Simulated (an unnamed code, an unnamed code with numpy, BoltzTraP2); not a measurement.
### NaHF2: polar coupling, polarons and model mobilities

The structure is monoclinic, space group C2 (No. 5). Conventional cell: a = 4.957 Å, b = 5.646 Å, c = 3.140 Å, α = 90.00°, β = 100.45°, γ = 90.00°. Nearest to Na lie 6 F at 2.26 to 2.43 Å and 2 H at 2.57 Å. Nearest to H lie 2 F at 1.14 Å and 2 Na at 2.57 Å. Nearest to F lie 1 H at 1.14 Å and 3 Na at 2.26 to 2.43 Å. Farther neighbours and most contacts between anions are not listed.

```xyz
4
Lattice="2.4785 -2.8232 -0.0256 2.4785 2.8232 -0.0256 -0.5375 0.0000 3.0937" Properties=species:S:1:pos:R:3 pbc="T T T"
Na    2.2098    1.3476    1.5213
H     2.4785   -2.2690   -0.0256
F     0.5523    0.4491    2.7758
F     3.8673    0.4491    0.2667
```

```yaml
method: DFT PBEsol+D3(BJ), scalar-relativistic, plane waves, PAW
program: the unnamed code and the unnamed code with numpy post-processing
settings_of_one_run: cutoff 420 eV, 6×6×8 k-mesh, fixed occupations
cost: 3 runs, 93 s in all on 2 threads of Arm Neoverse V1, shared host (the runs of this entry)
notes: The continuum model cannot tell whether a carrier traps itself on a few atoms, as holes do in many halides and oxides. These are closed-form models on parabolic, isotropic bands, good for trends. They leave out intervalley, optical deformation and piezoelectric scattering, so where polar coupling is weak the mobilities can be several times too high, for holes up to ten times. Semilocal functionals usually give gaps that are too small, and light masses that are too light along with them.
electron_polaron: α = 3.11, binding 358 meV, Hellwarth mobility (polar modes) 28.9 cm²/Vs at 300 K
hole_polaron: α = 9.4, binding 1360 meV, Hellwarth mobility (polar modes) 1.03 cm²/Vs at 300 K
```

The electron couples with intermediate strength. The hole couples strongly (α over 6): the continuum model fails near the lattice spacing, and a small polaron is likely.

[Launcher and loader lines and one remark on files are left out of these logs.]

[Logs are printed without paths, hosts, clocks, repeated set-up lines and the standing remarks that a program may print on its own settings, such as how far it seeks lower states.]

[Hosts, paths, dates, database ids (printed as entryN), source tags and the programs' standing remarks are cut or masked in the printed files.]
